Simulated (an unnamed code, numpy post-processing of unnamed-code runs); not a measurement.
# Pisarenko plot of n-type ThSO at 300 K: density-of-states mass and Seebeck coefficient at heavier doping

A Pisarenko plot sets the Seebeck coefficient against the logarithm of the carrier density. It is a common way to obtain an effective mass from transport data, and its straight line invites extrapolation to the heavier dopings at which thermoelectric materials are used. For n-type ThSO, in its tetragonal P4/nmm phase, three computed points fix such a line. What slope and mass do they give, and how well do the line and its first degeneracy correction predict two heavier dopings kept out of the fit? The first attempt at a prediction below contains an error, which a check exposes and which is then corrected.

## From the Boltzmann equation to a straight line

Let electrons of charge −e feel an electrochemical field ℰ and a temperature gradient ∇T. In the relaxation-time approximation the linearised Boltzmann equation gives

δf = τ (−∂f₀/∂E) **v**·[−eℰ − ((E − μ)/T) ∇T]

Setting the current to zero and defining S by ℰ = S∇T gives

|S| = ⟨E − μ⟩/(eT)

The average is weighted by τ v² g(E)(−∂f₀/∂E), where g is the density of states. S itself is negative for electrons; only its size is used here.

Two approximations now enter: τ is constant, and the band is parabolic. Then g ∝ E^(1/2) and v² ∝ E, with E measured from the band edge. With t = E/k_BT and η = μ/k_BT,

|S| = (k_B/e) [∫t^(5/2)(−f₀′)dt / ∫t^(3/2)(−f₀′)dt − η]

Integration by parts turns the two integrals into (5/2)F_{3/2} and (3/2)F_{1/2}, so

|S| = (k_B/e) [(5/3) F_{3/2}(η)/F_{1/2}(η) − η]

F_j(η) = ∫₀^∞ t^j dt/(exp(t − η) + 1)

Different masses along the tetragonal axes change only prefactors that cancel in this ratio. The model therefore gives an isotropic S, and it can be compared with the mean of the computed tensor's diagonal.

Counting electrons in the same band gives

x = n/N = (2/√π) F_{1/2}(η)

N = 2(2πm_dk_BT/h²)^(3/2)

For small z = exp(η) the Fermi function expands as z exp(−t) − z² exp(−2t) + …, and integration term by term gives

F_j = Γ(j + 1) [z − z²/2^(j+1) + …]

The first term alone gives η = ln x and a ratio (5/3)F_{3/2}/F_{1/2} of 5/2. This is the non-degenerate law:

|S| = (k_B/e) [5/2 − ln(n/N)]

It is a straight line in ln n with slope −k_B/e.

With the second term, x = z − z²/√8, which inverts to η = ln x + x/√8. The ratio of integrals becomes (5/2)(1 + x/2^(5/2)). Hence

|S| = (k_B/e) [5/2 − ln x + c x]

c = 5/2^(7/2) − 1/√8 = 0.0884

## The fitted line

The Seebeck coefficients come from density-functional bands (PBEsol) with rigid bands and a constant relaxation time. Starting structures of one or more of the runs were taken from the Crystallography Open Database.

| quantity | symbol | value | unit | origin |
| --- | --- | --- | --- | --- |
| temperature | T | 300 | K | setting of the series |
| first withheld doping | n_1^* | 1.0×10¹⁹ | cm⁻³ | setting of the series |
| second withheld doping | n_2^* | 3.0×10¹⁹ | cm⁻³ | setting of the series |
| ∣S∣ at the lightest fitted doping, 1×10¹⁷ cm⁻³ | ∣S_0∣ | 601.9 | µV/K | computed [1] |

[1] Computed: unnamed-code runs, post-processed, DFT PBEsol, scalar-relativistic, plane waves, PAW.

Constants: k_B = 8.6173×10⁻⁵ eV/K; m_0 = 9.1094×10⁻³¹ kg; h = 6.6261×10⁻³⁴ J s; k_B = 1.3806×10⁻²³ J/K.

The three lighter dopings are fitted by least squares, with X = ln(n/10¹⁸ cm⁻³).

Fitted rows, X = ln(n/10¹⁸ cm⁻³); u = X less its mean, w = |S| less its mean; the sums of the last two columns are S_xx and S_xy (computed: unnamed-code runs, post-processed, DFT PBEsol, scalar-relativistic, plane waves, PAW):

| n (cm⁻³) | X | ∣S∣ (µV/K) | u | w | u² | u·w |
| --- | --- | --- | --- | --- | --- | --- |
| 1×10¹⁷ | −2.303 | 601.9 | −1.9017 | 162.63 | 3.6165 | −309.27 |
| 1×10¹⁸ | 0.000 | 404.3 | 0.4013 | −34.97 | 0.1610 | −14.03 |
| 3×10¹⁸ | 1.099 | 311.6 | 1.5003 | −127.67 | 2.2509 | −191.54 |
| sum | −1.204 | 1317.8 |  |  | 6.0284 | −514.84 |
| mean | −0.4013 | 439.27 |  |  |  |  |

b = S_xy/S_xx = (−514.84)/6.0284 = −85.40 µV/K

a = Ȳ − bX̄ = 439.27 − (−85.40) × (−0.4013) = 405.00 µV/K

Residuals of the line, |S| less (intercept + slope × X) (arithmetic):

| X | ∣S∣ | line | residual |
| --- | --- | --- | --- |
| −2.303 | 601.9 | 601.68 | 0.22 |
| 0.000 | 404.3 | 405.00 | −0.70 |
| 1.099 | 311.6 | 311.15 | 0.45 |

The root of the sum of squared residuals, divided by 3 − 2 = 1 degree of freedom, gives a scatter s = 0.86 µV/K. The signs +, −, + show a slight upward curvature, as the term c x requires.

The universal slope has the size

k_B/e = 8.6173×10⁻⁵ × 10⁶ = 86.17 µV/K

## The mass

The intercept would give N through ln(N/10¹⁸ cm⁻³) = ae/k_B − 5/2. The lightest row is better suited, because the limiting law holds best there:

N = n exp(e|S₀|/k_B − 5/2) = 10¹⁷ × exp(601.9/86.17 − 2.5) = 8.87×10¹⁸ cm⁻³

With N converted to m⁻³ by the factor 10⁶,

m_d = h²(N/2)^(2/3)/(2πk_BT)

m_d = (6.6261×10⁻³⁴)² × (8.87×10²⁴/2)^(2/3) / (2.602×10⁻²⁰) = 0.500 m₀

where 2πk_BT = 2.602×10⁻²⁰ J and the result has been divided by m₀. This mass includes all valleys together.

Mass that the same recipe gives from each fitted row (a rise at the heaviest rows holds the degeneracy that the recipe omits) (arithmetic):

| n (cm⁻³) | m_d (m₀) |
| --- | --- |
| 1×10¹⁷ | 0.500 |
| 1×10¹⁸ | 0.503 |
| 3×10¹⁸ | 0.511 |

The rise down the table is degeneracy, not a heavier band. Leaving out c x multiplies the apparent mass by exp(2cx/3), about 2 % at the heaviest fitted doping, where x is about 0.34.

## Extrapolation, first attempt

The first withheld doping, n₁* = 1.0×10¹⁹ cm⁻³, lies one decade above the reference density of the intercept. The line gives

|S₁|_line = 405.00 + (−85.40) × log₁₀(10¹⁹/10¹⁸) = 319.6 µV/K

This should continue the downward trend of the fitted rows, but it doesn't. At 3×10¹⁸ cm⁻³ |S| is already down to 311.6 µV/K, so the prediction has risen with doping. The fitted rows at 10¹⁷ and 10¹⁸ cm⁻³, also a decade apart, differ by nearly 200 µV/K, far more than the drop just taken.

The fault is the logarithm. The slope b was fitted against the natural logarithm, and a decade is 2.303 units of ln n, worth nearly 200 µV/K. The base-10 logarithm counted it as one unit. The corrected step is

|S₁|_line = 405.00 + (−85.40) × ln(10¹⁹/10¹⁸) = 208.4 µV/K

## The remaining predictions

With the degeneracy term, x₁ = 1.0×10¹⁹/(8.87×10¹⁸) = 1.127, and

|S₁|_corr = 86.17 × (2.5 − 0.1199 + 0.0884 × 1.127) = 213.7 µV/K

For n₂* = 3.0×10¹⁹ cm⁻³,

|S₂|_line = 405.00 + (−85.40) × ln(3.0×10¹⁹/10¹⁸) = 115 µV/K

x₂ = 3.0×10¹⁹/(8.87×10¹⁸) = 3.38

|S₂|_corr = 86.17 × (2.5 − 1.218 + 0.0884 × 3.38) = 136 µV/K

An expansion for small x needs a test at x₂ = 3.38. Solving (2/√π)F_{1/2}(η₂) = 3.38 by root search, with the integral done by quadrature, gives η₂ = 2.36.

Fermi integrals at that η (arithmetic):

| j | F_j(η) |
| --- | --- |
| 1/2 | 2.993 |
| 3/2 | 7.019 |

|S₂|_par = 86.17 × (5/3 × 7.019/2.993 − 2.36) = 133 µV/K

| step | symbol | value | unit |
| --- | --- | --- | --- |
| slope | b | −85.40 | µV/K |
| intercept, ∣S∣ at 10¹⁸ cm⁻³ on the line | a | 405.00 | µV/K |
| scatter about the line | s | 0.86 | µV/K |
| k_B/e | k_B/e | 86.17 | µV/K |
| effective density of states from that row, where the limit law holds best | N | 8.87×10¹⁸ | cm⁻³ |
| density-of-states mass, all valleys together | m_d | 0.500 | m₀ |
| predicted ∣S∣ at the first withheld doping, fitted line | ∣S_1∣_line | 208.4 | µV/K |
| the same with the degeneracy term | ∣S_1∣_corr | 213.7 | µV/K |
| n/N at the second withheld doping | x_2 | 3.38 | – |
| predicted ∣S∣ there, fitted line | ∣S_2∣_line | 115 | µV/K |
| the same with the degeneracy term | ∣S_2∣_corr | 136 | µV/K |
| reduced Fermi level of a parabolic band there | η_2 | 2.36 | – |
| ∣S∣ of a parabolic band with the full integrals | ∣S_2∣_par | 133 | µV/K |

| quantity | estimate | reference | unit | estimate less reference |
| --- | --- | --- | --- | --- |
| ∣S∣ at 1×10¹⁹ cm⁻³, fitted line | 208.4 | 214.2 (a) | µV/K | −5.8 (−2.7 %) |
| the same, with the degeneracy term | 213.7 | 214.2 (a) | µV/K | −0.50 (−0.2 %) |
| ∣S∣ at 3×10¹⁹ cm⁻³, fitted line | 115 | 136 (a) | µV/K | −21.0 (−15.4 %) |
| the same, with the degeneracy term | 136 | 136 (a) | µV/K | 0 (+0.0 %) |
| the same, parabolic band with the full integrals | 133 | 136 (a) | µV/K | −3.0 (−2.2 %) |
| size of the slope: k_B/e against the fitted one | 86.17 | 85.40 (b) | µV/K | +0.77 (+0.9 %) |
| density-of-states mass, against the value from the integrated density of states at 300 K | 0.500 | 0.500 (c) | m₀ | 0 (+0.0 %) |

(a) Full calculation of the withheld doping, by unnamed-code runs, post-processed, DFT PBEsol, scalar-relativistic, plane waves, PAW.

(b) The fit above.

(c) Full calculation, as in [1].

## How far the line can be trusted

The references are computed values from the same bands, not measurements. They test the parabolic model, not the accuracy of PBEsol for ThSO.

The fitted slope is 0.9 % smaller in size than k_B/e. Differentiating the corrected law gives −(k_B/e)(1 − cx), a reduction that grows from almost nothing to about 3 % across the fitted rows, so degeneracy accounts for a deficit of this size. The mass agrees with that from state counting. The states within thermal reach of the band edge thus behave as the constant 5/2 assumes.

At the first withheld doping the line is 5.8 µV/K too low, and the correction removes 5.3 µV/K of this. At the second, the line is 21 µV/K too low. The full parabolic integrals recover 18 µV/K, which is the share of degeneracy; the other 3 µV/K lies outside the parabolic model. In the full calculation the Fermi level at still heavier dopings lies closer to the band edge than a parabolic band of this mass would put it, so the density of states rises faster than E^(1/2), which lowers η at fixed n and tends to raise |S|.

The exact hit of the corrected law at the second doping is therefore partly luck. Cutting off the series puts it 3 µV/K above the full parabolic result, and the computed bands happen to lie above that result by the same amount.

Still heavier dopings show where both simple forms end.

Further members of the series, neither fitted nor withheld (lighter or heavier dopings) (computed: unnamed-code runs, post-processed, DFT PBEsol, scalar-relativistic, plane waves, PAW):

| n (cm⁻³) | ∣S∣ (µV/K) |
| --- | --- |
| 1×10²⁰ | 73.8 |
| 3×10²⁰ | 39.2 |
| 1×10²¹ | 14.8 |

The line reaches zero near 10²⁰ cm⁻³, where the computed |S| is still 73.8 µV/K. The corrected law has its minimum at x = 1/c, about 11, also near 10²⁰ cm⁻³, and then rises without physical meaning. For this band the line serves up to the fitted range and slightly beyond, and the corrected law to about 3×10¹⁹ cm⁻³.

## The next calculation

The next improvement is to replace the constant τ by computed scattering rates for phonons and impurities. If τ ∝ E^r, the non-degenerate average becomes Γ(r + 7/2)/Γ(r + 5/2) = r + 5/2. Acoustic phonons (r = −1/2) would lower |S| by about 43 µV/K; ionised impurities (r = 3/2) would raise it by about 130 µV/K. Neither changes the non-degenerate slope. Both shifts exceed the line's miss at the second withheld doping, so a mass read from measured data depends more on the scattering mechanism than on the degeneracy term. If acoustic phonons dominated, the recipe with 5/2 would give a mass about 30 % too small.

Wall times in the study that this comes from, which may hold more runs than are used here (unnamed code, PBEsol, ThSO, 6 atoms, k-mesh 8×8×4, cutoff 420 eV), all on 4 threads of Arm Neoverse V1, shared host:

| run | dense mesh | wall time |
| --- | --- | --- |
| relaxation of atoms | – | 15 s |
| SCF, dense-mesh levels and bands, from a saved state | 10×10×6 | 6.8 s |

Each time is that of one step. Some steps read the files of earlier runs, which need not all be listed here.
